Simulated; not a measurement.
## HfO2 (Fm-3m): free strain along [111] against strain, fitted and tested on a withheld row

System: HfO2 (Fm-3m), 2 O and 1 Hf in the cell. From the study “HfO2 (Fm-3m) under biaxial strain in the (111) plane”.

Method: DFT LDA, scalar-relativistic, plane waves, PAW; PAW set soft_1. Settings shared by all rows: cutoff 420 eV. Spin-orbit coupling is left out, which can matter for the heavy elements here. The PAW files were made for PBE; the program adapts parts of them to the functional of the run, but their partial waves stay those of PBE, an approximation that was not tested in this session. Only the zone centre was solved, so an instability at another wavevector cannot show here.

Stress is positive in compression; energies are extrapolated to zero smearing, and E0 is that at rest; the axis is the normal of the plane; the edges not held and the atoms are relaxed in each cell.

Computed values, one withheld:

```csv
strain (%),free strain along [111] (%)
-4,5.296
-3,3.874
-2,2.526
-1,1.237
0,0.000
1,-1.194
2,?
3,-3.468
4,-4.548
```

Q: What free strain along [111] should the row at strain = 2 % hold? Fit a suitable law to the other rows.

**Law.** A free edge answers a strain in proportion at first, so a cubic holds the ratio and its change. In symbols, y = c0 + c1 x + c2 x² + c3 x³, both in %, with free strain along [111] in %.

**Fit.** Least squares on 8 rows gives c0 = -0.0029787, c1 = -1.21432, c2 = 0.023394 and c3 = -0.0010143.

```csv
strain (%),computed,fit,computed − fit
-4,5.296,5.2935,0.0025
-3,3.874,3.8779,-0.0039
-2,2.526,2.5274,-0.0014
-1,1.237,1.2357,0.0013
0,0.000,-0.0030,0.0030
1,-1.194,-1.1949,0.0009
3,-3.468,-3.4628,-0.0052
4,-4.548,-4.5509,0.0029
```

At zero strain the ratio is −c1 = 1.21, the biaxial relaxation ratio of this plane.

**Prediction.** At strain = 2 % the law predicts -2.3462 %. The computed value is -2.349 %, 0.0028 below the prediction (0.1 % of it). The row lies between fitted rows, so this is an interpolation. The miss is about equal to the rms residual of the fit, 0.0030.

Measured cost of this study's runs, whether or not they are used above (LDA, HfO2, 3 atoms, cutoff 420 eV), all on 8 threads of Arm Neoverse N1, shared host:

| run | k-mesh | runs | wall time |
| --- | --- | --- | --- |
| cell relaxation | 6×6×6 | 1 | 2.2 s |
| cell relaxation | 8×8×8 | 10 | 1.7 to 7.7 s each |
| DFPT phonons | 8×8×8 | 9 | 11 to 28 s each |

[Logs are printed without paths, hosts, clocks, repeated set-up lines and the standing remarks that a program may print on its own settings, such as how far it seeks lower states.]

[Hosts, paths, dates, database ids (printed as entryN), source tags and the programs' standing remarks are cut or masked in the printed files.]
